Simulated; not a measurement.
# V_Na in Na2MoO4 (Fd-3m), charge +1

Aim: the structure, spin and electronic states of V_Na in Na2MoO4 (Fd-3m) with charge +1. The model is a cell of 56 host atoms with 1 Na taken out.

Method: plane-wave PAW DFT, PBEsol; relaxation and single points of a defect supercell at fixed charge in a uniform background.

### 1. Starting point

The cell holds 55 atoms: 15 Na, 8 Mo and 32 O. Its edges and angles: a = 9.086 Å, b = 9.086 Å, c = 9.086 Å, α = 90.0°, β = 90.0°, γ = 90.0°. It derives from Na2MoO4 (space group Fd-3m). Nearest the centre at fractional (0.375, 0.625, 0.875): O24 at 2.39 Å, O33 at 2.39 Å, O43 at 2.39 Å, O53 at 2.39 Å, O49 at 2.39 Å, O29 at 2.39 Å, Na7 at 3.21 Å, Na4 at 3.21 Å. The cell carries charge +1.

The host's dielectric constants go in as inputs: 2.94 for the electrons alone, 6.43 with the ions, from a response run on this crystal (DFPT, PBEsol) at that run's own cell.

The cell's shortest repeat is 9.1 Å.

### 2. Geometry, PBEsol

Each atom starts 0.05 Å or so off its site in a random direction: a symmetric start keeps its symmetry, and would miss off-centre moves and Jahn–Teller distortions. Forces are taken at one point at (¼, ¼, ¼). The cell holds 1 electron fewer than the neutral one, with a uniform background that keeps it neutral on the whole.

A first try with fixed occupations did not converge (100 cycles in all, 50 s). This run has a Fermi–Dirac width of 0.01 eV.

The input, qp1.relax_smeared/input.yaml:

```yaml
crystal:
  lattice:
    - [9.08573038, 0.0, 0.0]
    - [0.0, 9.08573038, 0.0]
    - [0.0, 0.0, 9.08573038]
  atoms:
    - { symbol: Na, position: [0.125, 0.125, 0.125] }
    - { symbol: Na, position: [0.125, 0.625, 0.625] }
    - { symbol: Na, position: [0.625, 0.125, 0.625] }
    - { symbol: Na, position: [0.625, 0.625, 0.125] }
    - { symbol: Na, position: [0.125, 0.375, 0.375] }
    - { symbol: Na, position: [0.125, 0.875, 0.875] }
    - { symbol: Na, position: [0.625, 0.375, 0.875] }
    - { symbol: Na, position: [0.625, 0.875, 0.375] }
    - { symbol: Na, position: [0.375, 0.375, 0.125] }
    - { symbol: Na, position: [0.375, 0.875, 0.625] }
    - { symbol: Na, position: [0.875, 0.375, 0.625] }
    - { symbol: Na, position: [0.875, 0.875, 0.125] }
    - { symbol: Na, position: [0.375, 0.125, 0.375] }
    - { symbol: Na, position: [0.375, 0.625, 0.875] }
    - { symbol: Na, position: [0.875, 0.125, 0.875] }
    - { symbol: Na, position: [0.875, 0.625, 0.375] }
    - { symbol: Mo, position: [0.0, 0.0, 0.5] }
    - { symbol: Mo, position: [0.0, 0.5, 0.0] }
    - { symbol: Mo, position: [0.5, 0.0, 0.0] }
    - { symbol: Mo, position: [0.5, 0.5, 0.5] }
    - { symbol: Mo, position: [0.25, 0.25, 0.75] }
    - { symbol: Mo, position: [0.25, 0.75, 0.25] }
    - { symbol: Mo, position: [0.75, 0.25, 0.25] }
    - { symbol: Mo, position: [0.75, 0.75, 0.75] }
    - { symbol: O, position: [0.36275759, 0.36275759, 0.86275759] }
    - { symbol: O, position: [0.36275759, 0.86275759, 0.36275759] }
    - { symbol: O, position: [0.86275759, 0.36275759, 0.36275759] }
    - { symbol: O, position: [0.86275759, 0.86275759, 0.86275759] }
    - { symbol: O, position: [0.38724241, 0.11275759, 0.11275759] }
    - { symbol: O, position: [0.38724241, 0.61275759, 0.61275759] }
    - { symbol: O, position: [0.88724241, 0.11275759, 0.61275759] }
    - { symbol: O, position: [0.88724241, 0.61275759, 0.11275759] }
    - { symbol: O, position: [0.11275759, 0.11275759, 0.38724241] }
    - { symbol: O, position: [0.11275759, 0.61275759, 0.88724241] }
    - { symbol: O, position: [0.61275759, 0.11275759, 0.88724241] }
    - { symbol: O, position: [0.61275759, 0.61275759, 0.38724241] }
    - { symbol: O, position: [0.11275759, 0.38724241, 0.11275759] }
    - { symbol: O, position: [0.11275759, 0.88724241, 0.61275759] }
    - { symbol: O, position: [0.61275759, 0.38724241, 0.61275759] }
    - { symbol: O, position: [0.61275759, 0.88724241, 0.11275759] }
    - { symbol: O, position: [0.13724241, 0.13724241, 0.86275759] }
    - { symbol: O, position: [0.13724241, 0.63724241, 0.36275759] }
    - { symbol: O, position: [0.63724241, 0.13724241, 0.36275759] }
    - { symbol: O, position: [0.63724241, 0.63724241, 0.86275759] }
    - { symbol: O, position: [0.13724241, 0.36275759, 0.63724241] }
    - { symbol: O, position: [0.13724241, 0.86275759, 0.13724241] }
    - { symbol: O, position: [0.63724241, 0.36275759, 0.13724241] }
    - { symbol: O, position: [0.63724241, 0.86275759, 0.63724241] }
    - { symbol: O, position: [0.38724241, 0.38724241, 0.38724241] }
    - { symbol: O, position: [0.38724241, 0.88724241, 0.88724241] }
    - { symbol: O, position: [0.88724241, 0.38724241, 0.88724241] }
    - { symbol: O, position: [0.88724241, 0.88724241, 0.38724241] }
    - { symbol: O, position: [0.36275759, 0.13724241, 0.63724241] }
    - { symbol: O, position: [0.36275759, 0.63724241, 0.13724241] }
    - { symbol: O, position: [0.86275759, 0.13724241, 0.13724241] }
    - { symbol: O, position: [0.86275759, 0.63724241, 0.63724241] }
  supercell: [1, 1, 1]
  defects: [{ vacancy: 13 }]
total_charge: 1
basis:
  ecutwfc: 420
  xc_grid: 2
hamiltonian:
  xc: pbesol
kpoints:
  mp_grid: { grid: [1, 1, 1], shift: [0.25, 0.25, 0.25] }
scf:
  occupations: { method: fermi_dirac, width: 0.01 }
  max_iter: 100
output:
  forces: true
  charged_corrections: { epsilon: 2.94, static_epsilon: 6.43 }
relax:
  f_tol: 0.02
  max_steps: 80
  random_displacement: { amplitude: 0.05, seed: 5386 }
checkpoint:
  write: "../qp1.relax_smeared.run"
  compress: false
  write_wavefunctions: true
  write_every: 100000
```

On the command line:

```sh
$ dft run input.yaml --threads 4 --pin off --max-ram 7536MiB --backend cpu --events-out ev --progress --plain --runs-dir out
```

Numbers of over 12 decimals in the logs are rounded to 6 here.

What it wrote:

```text
[... repeated set-up lines and file paths are left out, and long positions are rounded to six places ...]
Engine: dft, aarch64-unknown-linux-gnu
Pseudopotentials: kind: paw
Pseudopotential: Na, paw, valence charge 9, recommended cutoff 420 eV (normal), Na.paw
Pseudopotential: Mo, paw, valence charge 14, recommended cutoff 420 eV (normal), Mo.paw
Pseudopotential: O, paw, valence charge 6, recommended cutoff 420 eV (normal), O.paw
Functional definition: PBEsol
  exchange = pbesol_x
  correlation = pbesol_c
Crystal: 55 atoms, lattice volume = 750.032 Å³
Basis set: ecut = 420 eV, 14771 PW (Γ), exchange–correlation on 128×128×128 points (8 copies of the dense FFT grid, shifted against one another)
Bands: 274, of which v1, the nominal top of the filled ones, is band 219 counted from 1 (218 counted from 0)
Symmetry: 1 space group operations
k-points: 1
Non-local potential: Na, projectors of the file, l = 0: 3, l = 1: 2, l = 2: 1
Non-local potential: Mo, projectors of the file, l = 0: 3, l = 1: 2, l = 2: 2, l = 3: 1
Non-local potential: O, projectors of the file, l = 0: 2, l = 1: 2, l = 2: 1
PAW form: soft (Blöchl's): semilocal exchange-correlation on the pseudo side does not see the compensation charge
PAW frozen core: Na, regenerated for the run's functional, and the local potential with it (the file was generated under x = pbe(κ = 0.804, μ = 0.219515), c = pbe(β = 0.066725))
PAW frozen core: Mo, regenerated for the run's functional, and the local potential with it (the file was generated under x = pbe(κ = 0.804, μ = 0.219515), c = pbe(β = 0.066725))
PAW frozen core: O, regenerated for the run's functional, and the local potential with it (the file was generated under x = pbe(κ = 0.804, μ = 0.219515), c = pbe(β = 0.066725))
PAW one-centre angular grid: Na, 110 points (default); XC on 64 Gauss nodes
PAW one-centre angular grid: Mo, 590 points (default); XC on 64 Gauss nodes
PAW one-centre angular grid: O, 110 points (default); XC on 64 Gauss nodes
Initial density: superposition of atomic densities (neutral atoms scaled as one to the charged cell's electrons: chi_scale 0, normalization atom), corrected by the library's trained network
Initial wavefunctions: pseudopotential atomic-orbital guess
Functional: x = pbesol(κ = 0.804, μ = 0.123457), c = pbesol(β = 0.046)
SCF iter   1: F=—  HF=-79297.996328 eV  |F-HF|=—  |Δ(HF+E_count)|=         —  Δρ=2.98e-2  dr2=1.00e1  ethr=1.77e-3  ⟨swp⟩=6.0  Hψ=960  notcnv=0  defer=34
preconditioner: auto → Resta (q_TF=auto, 2.494 Å⁻¹)  ε∞=3.6  [insulator: Δε(μ)=0.151 eV  Ē_g=15.473 eV  σ=0.010 eV  W_gap=1.00  n_scr=202 (ndim 8)  ℏωp=25.1 eV  f_vac=0.066  D(μ)=0.21/eV (n_scr^D=0)  ε∞_Penn≈3.6]
SCF iter   2: F=—  HF=-79299.308813 eV  |F-HF|=—  |Δ(HF+E_count)|=    1.31e0  Δρ=4.07e-2  dr2=1.57e1  ethr=1.77e-3  ⟨swp⟩=3.0  Hψ=451  notcnv=0  defer=49
SCF iter   3: F=—  HF=-79297.654367 eV  |F-HF|=—  |Δ(HF+E_count)|=    1.65e0  Δρ=2.18e-2  dr2=5.33e0  ethr=1.77e-3  ⟨swp⟩=2.0  Hψ=358  notcnv=0  defer=49
SCF iter   4: F=—  HF=-79297.242647 eV  |F-HF|=—  |Δ(HF+E_count)|=   4.12e-1  Δρ=1.66e-2  dr2=3.31e0  ethr=1.22e-3  ⟨swp⟩=2.0  Hψ=322  notcnv=0  defer=48
SCF iter   5: F=—  HF=-79297.172488 eV  |F-HF|=—  |Δ(HF+E_count)|=   7.02e-2  Δρ=1.45e-2  dr2=2.77e0  ethr=7.56e-4  ⟨swp⟩=1.0  Hψ=226  notcnv=0  defer=48
SCF iter   6: F=—  HF=-79297.191968 eV  |F-HF|=—  |Δ(HF+E_count)|=   1.95e-2  Δρ=2.01e-2  dr2=4.07e0  ethr=6.33e-4  ⟨swp⟩=2.0  Hψ=326  notcnv=0  defer=48
SCF iter   7: F=—  HF=-79297.090489 eV  |F-HF|=—  |Δ(HF+E_count)|=   1.01e-1  Δρ=1.42e-2  dr2=2.18e0  ethr=6.33e-4  ⟨swp⟩=2.0  Hψ=228  notcnv=0  defer=48
SCF iter   8: F=—  HF=-79297.026463 eV  |F-HF|=—  |Δ(HF+E_count)|=   6.40e-2  Δρ=1.20e-2  dr2=1.65e0  ethr=4.97e-4  ⟨swp⟩=3.0  Hψ=562  notcnv=0  defer=38
SCF iter   9: F=—  HF=-79296.997094 eV  |F-HF|=—  |Δ(HF+E_count)|=   2.94e-2  Δρ=7.08e-3  dr2=4.46e-1  ethr=3.77e-4  ⟨swp⟩=2.0  Hψ=238  notcnv=0  defer=38
SCF iter  10: F=—  HF=-79296.991069 eV  |F-HF|=—  |Δ(HF+E_count)|=   6.03e-3  Δρ=5.81e-3  dr2=3.25e-1  ethr=1.02e-4  ⟨swp⟩=1.0  Hψ=236  notcnv=0  defer=38
SCF iter  11: F=—  HF=-79296.996348 eV  |F-HF|=—  |Δ(HF+E_count)|=   5.28e-3  Δρ=8.76e-3  dr2=9.71e-1  ethr=7.41e-5  ⟨swp⟩=2.0  Hψ=237  notcnv=0  defer=38  recentre
SCF iter  12: F=—  HF=-79296.981658 eV  |F-HF|=—  |Δ(HF+E_count)|=   1.47e-2  Δρ=3.93e-3  dr2=1.60e-1  ethr=7.41e-5  ⟨swp⟩=2.0  Hψ=241  notcnv=0  defer=38
SCF iter  13: F=—  HF=-79296.974569 eV  |F-HF|=—  |Δ(HF+E_count)|=   7.09e-3  Δρ=2.65e-3  dr2=6.97e-2  ethr=3.65e-5  ⟨swp⟩=2.0  Hψ=238  notcnv=0  defer=38
SCF iter  14: F=—  HF=-79296.973829 eV  |F-HF|=—  |Δ(HF+E_count)|=   7.40e-4  Δρ=2.09e-3  dr2=4.24e-2  ethr=1.59e-5  ⟨swp⟩=2.0  Hψ=336  notcnv=0  defer=38
SCF iter  15: F=—  HF=-79296.972963 eV  |F-HF|=—  |Δ(HF+E_count)|=   8.66e-4  Δρ=1.41e-3  dr2=2.14e-2  ethr=9.67e-6  ⟨swp⟩=2.0  Hψ=237  notcnv=0  defer=38
SCF iter  16: F=—  HF=-79296.972541 eV  |F-HF|=—  |Δ(HF+E_count)|=   4.23e-4  Δρ=7.86e-4  dr2=7.33e-3  ethr=4.89e-6  ⟨swp⟩=1.0  Hψ=236  notcnv=0  defer=38
SCF iter  17: F=—  HF=-79296.980192 eV  |F-HF|=—  |Δ(HF+E_count)|=   7.65e-3  Δρ=6.23e-4  dr2=4.56e-3  ethr=1.67e-6  ⟨swp⟩=1.0  Hψ=274  notcnv=0  defer=38
SCF iter  18: F=—  HF=-79296.979973 eV  |F-HF|=—  |Δ(HF+E_count)|=   2.18e-4  Δρ=4.40e-4  dr2=2.21e-3  ethr=1.04e-6  ⟨swp⟩=2.0  Hψ=266  notcnv=0  defer=38
SCF iter  19: F=—  HF=-79296.979845 eV  |F-HF|=—  |Δ(HF+E_count)|=   1.28e-4  Δρ=2.98e-4  dr2=9.48e-4  ethr=5.05e-7  ⟨swp⟩=1.0  Hψ=236  notcnv=0  defer=38
SCF iter  20: F=—  HF=-79296.979814 eV  |F-HF|=—  |Δ(HF+E_count)|=   3.19e-5  Δρ=2.02e-4  dr2=5.11e-4  ethr=2.16e-7  ⟨swp⟩=2.0  Hψ=237  notcnv=0  defer=38
SCF iter  21: F=—  HF=-79296.979803 eV  |F-HF|=—  |Δ(HF+E_count)|=   1.03e-5  Δρ=1.65e-4  dr2=2.93e-4  ethr=1.17e-7  ⟨swp⟩=2.0  Hψ=267  notcnv=0  defer=38
SCF iter  22: F=—  HF=-79296.979779 eV  |F-HF|=—  |Δ(HF+E_count)|=   2.40e-5  Δρ=9.55e-5  dr2=1.14e-4  ethr=6.69e-8  ⟨swp⟩=2.0  Hψ=241  notcnv=0  defer=38
SCF iter  23: F=—  HF=-79296.979776 eV  |F-HF|=—  |Δ(HF+E_count)|=   2.92e-6  Δρ=5.01e-5  dr2=2.81e-5  ethr=2.60e-8  ⟨swp⟩=1.0  Hψ=236  notcnv=0  defer=38
SCF iter  24: F=—  HF=-79296.979776 eV  |F-HF|=—  |Δ(HF+E_count)|=   3.29e-8  Δρ=3.95e-5  dr2=1.83e-5  ethr=6.42e-9  ⟨swp⟩=2.0  Hψ=268  notcnv=0  defer=38
SCF iter  25: F=—  HF=-79296.979776 eV  |F-HF|=—  |Δ(HF+E_count)|=   3.76e-7  Δρ=3.12e-5  dr2=1.31e-5  ethr=4.17e-9  ⟨swp⟩=1.0  Hψ=236  notcnv=0  defer=38
SCF iter  26: F=-79296.979770 eV  HF=-79296.979775 eV  |F-HF|=5.36e-6  |Δ(HF+E_count)|=   3.56e-7  Δρ=2.18e-5  dr2=5.84e-6  ethr=2.28e-9  ⟨swp⟩=3.0  Hψ=671  notcnv=0
SCF 1 converged in 26 iterations: F = -79296.979770 eV  dr2 = 5.84e-6
  greatest PAW one-centre occupation: 0.999 electrons in one spin orbital (limit 2), on the Na atom at site 7 (counted from 0), in its partial waves of l = 0
relax step   1: F+E_penalty+E_count = -79296.97977011 eV  Δ(F+E_penalty+E_count) = +0.000e0 eV  max|allowed force component| = 4.723e0 eV/Å  Δτ_max = 0.0000 Å  (26 SCF iters, dr2 threshold 1.00e-5 eV, accepted)
[... the SCF cycles and remarks between the steps are left out from here to the last step ...]
relax step   2: F+E_penalty+E_count = -79298.22913308 eV  Δ(F+E_penalty+E_count) = -1.249e0 eV  max|allowed force component| = 1.307e0 eV/Å  Δτ_max = 0.1148 Å  (16 SCF iters, dr2 threshold 1.00e-4 eV, accepted)
relax step   3: F+E_penalty+E_count = -79298.41871359 eV  Δ(F+E_penalty+E_count) = -1.896e-1 eV  max|allowed force component| = 1.766e-1 eV/Å  Δτ_max = 0.1167 Å  (14 SCF iters, dr2 threshold 1.00e-4 eV, accepted)
relax step   4: F+E_penalty+E_count = -79298.43422416 eV  Δ(F+E_penalty+E_count) = -1.551e-2 eV  max|allowed force component| = 7.324e-2 eV/Å  Δτ_max = 0.0379 Å  (16 SCF iters, dr2 threshold 1.95e-6 eV, accepted)
SCF iter   1: F=—  HF=-79298.430918 eV  |F-HF|=—  |Δ(HF+E_count)|=         —  Δρ=1.32e-3  dr2=1.76e-2  ethr=1.52e-5  ⟨swp⟩=5.0  Hψ=639  notcnv=0  defer=38
SCF iter   2: F=—  HF=-79298.429999 eV  |F-HF|=—  |Δ(HF+E_count)|=   9.19e-4  Δρ=6.59e-4  dr2=4.96e-3  ethr=4.02e-6  ⟨swp⟩=1.0  Hψ=316  notcnv=0  defer=38
SCF iter   3: F=—  HF=-79298.430063 eV  |F-HF|=—  |Δ(HF+E_count)|=   6.36e-5  Δρ=6.90e-4  dr2=5.05e-3  ethr=1.13e-6  ⟨swp⟩=1.0  Hψ=236  notcnv=0  defer=38
SCF iter   4: F=—  HF=-79298.429931 eV  |F-HF|=—  |Δ(HF+E_count)|=   1.32e-4  Δρ=3.87e-4  dr2=1.97e-3  ethr=1.13e-6  ⟨swp⟩=2.0  Hψ=266  notcnv=0  defer=38
SCF iter   5: F=—  HF=-79298.429891 eV  |F-HF|=—  |Δ(HF+E_count)|=   4.06e-5  Δρ=1.86e-4  dr2=4.31e-4  ethr=4.49e-7  ⟨swp⟩=2.0  Hψ=264  notcnv=0  defer=38
SCF iter   6: F=—  HF=-79298.429848 eV  |F-HF|=—  |Δ(HF+E_count)|=   4.30e-5  Δρ=1.09e-4  dr2=1.37e-4  ethr=9.85e-8  ⟨swp⟩=2.0  Hψ=268  notcnv=0  defer=38
SCF iter   7: F=—  HF=-79298.429847 eV  |F-HF|=—  |Δ(HF+E_count)|=   9.90e-7  Δρ=7.96e-5  dr2=7.88e-5  ethr=3.14e-8  ⟨swp⟩=1.0  Hψ=236  notcnv=0  defer=38
SCF iter   8: F=—  HF=-79298.435344 eV  |F-HF|=—  |Δ(HF+E_count)|=   5.50e-3  Δρ=6.02e-5  dr2=3.96e-5  ethr=1.80e-8  ⟨swp⟩=2.0  Hψ=448  notcnv=0  defer=38
SCF iter   9: F=—  HF=-79298.435343 eV  |F-HF|=—  |Δ(HF+E_count)|=   4.22e-7  Δρ=3.64e-5  dr2=1.56e-5  ethr=9.04e-9  ⟨swp⟩=1.0  Hψ=236  notcnv=0  defer=38
SCF iter  10: F=—  HF=-79298.435342 eV  |F-HF|=—  |Δ(HF+E_count)|=   8.74e-7  Δρ=2.56e-5  dr2=8.56e-6  ethr=3.57e-9  ⟨swp⟩=1.0  Hψ=236  notcnv=0  defer=38
SCF iter  11: F=—  HF=-79298.435342 eV  |F-HF|=—  |Δ(HF+E_count)|=   8.12e-8  Δρ=1.77e-5  dr2=5.20e-6  ethr=1.96e-9  ⟨swp⟩=1.0  Hψ=236  notcnv=0  defer=38
SCF iter  12: F=—  HF=-79298.435342 eV  |F-HF|=—  |Δ(HF+E_count)|=   1.60e-7  Δρ=1.53e-5  dr2=3.26e-6  ethr=1.19e-9  ⟨swp⟩=2.0  Hψ=268  notcnv=0  defer=38
SCF iter  13: F=—  HF=-79298.435342 eV  |F-HF|=—  |Δ(HF+E_count)|=   2.37e-7  Δρ=9.12e-6  dr2=1.29e-6  ethr=7.45e-10  ⟨swp⟩=1.0  Hψ=236  notcnv=0  defer=38
SCF iter  14: F=—  HF=-79298.435342 eV  |F-HF|=—  |Δ(HF+E_count)|=   5.86e-9  Δρ=5.02e-6  dr2=2.77e-7  ethr=2.94e-10  ⟨swp⟩=2.0  Hψ=262  notcnv=0  defer=38
SCF iter  15: F=—  HF=-79298.435342 eV  |F-HF|=—  |Δ(HF+E_count)|=   1.52e-8  Δρ=3.52e-6  dr2=1.33e-7  ethr=6.32e-11  ⟨swp⟩=2.0  Hψ=268  notcnv=0  defer=38
SCF iter  16: F=-79298.435342 eV  HF=-79298.435342 eV  |F-HF|=6.44e-8  |Δ(HF+E_count)|=   3.01e-9  Δρ=2.49e-6  dr2=7.21e-8  ethr=2.28e-11  ⟨swp⟩=3.0  Hψ=536  notcnv=0
SCF 5 converged in 16 iterations: F = -79298.435342 eV  dr2 = 7.21e-8
relax step   5: F+E_penalty+E_count = -79298.43534201 eV  Δ(F+E_penalty+E_count) = -1.118e-3 eV  max|allowed force component| = 1.182e-2 eV/Å  Δτ_max = 0.0084 Å  (16 SCF iters, accepted)
NSCF: frozen V_eff on 1 k-points
the band table was solved once a step of the walk had ended and its energy, with any forces and stress, was formed, with the checks that follow a solve (957 applications of the Hamiltonian). They found nothing against the state; [...]
SCF converged after 16 iterations
Free energy (F): -79298.435342 eV
Harris-Foulkes:  -79298.435342 eV  (|F-HF|=6.44e-8)
Internal energy: -79298.395663 eV  (E = F + TS)
E sigma→0 (E₀):  -79298.415502 eV
Entropy (-TS):   -0.039679 eV (-0.721 meV/atom)
Fermi energy:    3.809842 eV
--- Per-component energies (eV) ---
  E_band       = -5487.402565
  E_kinetic    = 10879.873290
  E_local      = -41712.647338  (includes V_loc(G=0)·N_el)
  E_nonlocal   = 4426.433286
  E_hartree    = 14656.240898
  E_xc         = -4339.098555
  E_vxc        = -5525.778739  (∫ρ·V_xc dr)
  E_paw        = -33811.137591  (= ΣΔE_a)
  E_vpaw       = -2867.842217  (= ΣTr[D̂ρ^β])
  E_aug_tail   = 0.079701  (compensation charges beyond the density's cutoff)
  E_ewald      = -29401.763368
  E_core_change = 3.624014  (= ΣΔE_core)
  E_smearing   = -0.039679  (= −TS)
  E_closure    = 0.000000  (closes the sum)
  E_deformation_potential = 13.655830  (in the stress; not in F)
  Σ components = -79298.435342   (vs F -79298.435342, Δ=0.00e0)
--- Forces (eV/Å), atoms counted from 1 ---
  atom   1  Na    -0.00255436    -0.00103710     0.00108242
  atom   2  Na     0.00014740    -0.00020092    -0.00004412
  [... 1 atom left out ...]
  atom   4  Na    -0.00113660    -0.00710746     0.00382805
  [... 4 atoms left out ...]
  atom   9  Na     0.00265170     0.00010036    -0.00190134
  atom  10  Na    -0.00343391    -0.00086639    -0.00388162
  [... 13 atoms left out ...]
  atom  24  O     -0.00203009    -0.00508707    -0.00170969
  [... 4 atoms left out ...]
  atom  29  O      0.00728291    -0.00856747    -0.00694165
  [... 3 atoms left out ...]
  atom  33  O     -0.00464894    -0.00597845     0.00319016
  [... 9 atoms left out ...]
  atom  43  O      0.00212675     0.00275868     0.00125698
  [... 5 atoms left out ...]
  atom  49  O     -0.00505054    -0.00264694    -0.00255663
  [... 3 atoms left out ...]
  atom  53  O      0.00326444    -0.00727076    -0.00504387
  [... 2 atoms left out ...]
  max |Σ_I F_I| component: 1.26e-4 eV/Å
--- Charged-cell corrections in eV (Makov–Payne, q = +1.000 e, ε = 6.430) ---
  F (periodic)     = -79298.435342  (uncorrected; the corrections below are reported, never added to it)
  E_corr1          = +0.349668  (monopole, q²α_M/2εL)
  F Makov-Payne    = -79298.085674  (F + E_corr1; no measured alignment; for a localised charge, not one spread in a band: unchecked)
  no potential alignment in this run, which stands beside a crystal: run the host's input off dft write-host-input, and read the two finished runs by dft place-levels (neither reads a slab, a wire or a sheet, whose cell leaves a vacuum)
--- Band table (eV) ---
  k-point 0: bands = ["-56.3345", "-56.3339", "-56.2949", "-56.2944", [... 266 left out ...] "13.3815", "13.9519", "14.1062", "14.1518"]
--- Relaxed structure (5 steps of the walk, 5 accepted, 0 SCFs on fresh bases) ---
  F+E_penalty+E_count = -79298.43534201 eV   max|allowed force component| = 1.182e-2 eV/Å
  atoms:
    - { symbol: Na, position: [0.126300, 0.125286, 0.124253] }
    - { symbol: Na, position: [0.136668, 0.619421, 0.636134] }
    [... 1 atom left out ...]
    - { symbol: Na, position: [0.614244, 0.631435, 0.113367] }
    [... 4 atoms left out ...]
    - { symbol: Na, position: [0.369691, 0.385655, 0.114753] }
    - { symbol: Na, position: [0.381309, 0.865066, 0.635594] }
    [... 13 atoms left out ...]
    - { symbol: O, position: [0.360960, 0.349169, 0.860565] }
    [... 4 atoms left out ...]
    - { symbol: O, position: [0.391104, 0.611451, 0.599760] }
    [... 3 atoms left out ...]
    - { symbol: O, position: [0.100421, 0.611356, 0.890615] }
    [... 9 atoms left out ...]
    - { symbol: O, position: [0.650282, 0.638956, 0.858957] }
    [... 5 atoms left out ...]
    - { symbol: O, position: [0.390017, 0.901296, 0.889586] }
    [... 3 atoms left out ...]
    - { symbol: O, position: [0.359891, 0.639439, 0.150148] }
    [... 2 atoms left out ...]
```

The job ended after 76 s (4 threads of Arm Neoverse V1, shared host; peak memory 1.4 GiB).

The steps of the relaxation:

| step | energy less that of the first step (eV) | largest force component (eV/Å) |
| --- | --- | --- |
| 1 | 0.0000 | 4.7233 |
| 2 | -1.2494 | 1.3071 |
| 3 | -1.4389 | 0.1766 |
| 4 | -1.4545 | 0.0732 |
| 5 | -1.4556 | 0.0118 |

The atoms that moved most (Å, from the sites as typed, ahead of the random displacement, the mean shift of all atoms taken out):

| atom | dx | dy | dz | length |
| --- | --- | --- | --- | --- |
| Na4 | -0.102 | 0.056 | -0.105 | 0.157 |
| Na2 | 0.102 | -0.053 | 0.102 | 0.153 |
| Na10 | 0.053 | -0.092 | 0.097 | 0.144 |
| Na6 | 0.094 | -0.094 | 0.054 | 0.143 |
| Na9 | -0.052 | 0.095 | -0.093 | 0.143 |
| Na7 | -0.093 | 0.091 | -0.051 | 0.140 |
| O49 | 0.021 | 0.126 | 0.022 | 0.129 |
| O24 | -0.021 | -0.126 | -0.020 | 0.129 |

The largest force component ends at 0.0118 eV/Å, within the tolerance of 0.02 eV/Å. The energy fell by 1.46 eV, counted from the randomly displaced start.

Neighbours of the ideal centre at the end:

| atom | distance (Å) |
| --- | --- |
| O33 | 2.502 |
| O53 | 2.507 |
| O29 | 2.508 |
| O43 | 2.509 |
| O24 | 2.513 |
| O49 | 2.518 |
| Na2 | 3.066 |
| Na4 | 3.069 |
| Na6 | 3.078 |
| Na9 | 3.078 |
| Na10 | 3.081 |
| Na7 | 3.084 |

(Part 1 of 2 ends here.)

[Logs are printed without paths, hosts, clocks, repeated set-up lines and the standing remarks that a program may print on its own settings, such as how far it seeks lower states.]

[Hosts, paths, dates, database ids (printed as entryN), source tags and the programs' standing remarks are cut or masked in the printed files.]

[A defect's name tells the site on which it was built; relaxed atoms can leave that site.]

[For some hosts the program warned that the k-mesh of the response run may be too coarse for force constants and the static dielectric constant; such warnings are not shown here.]
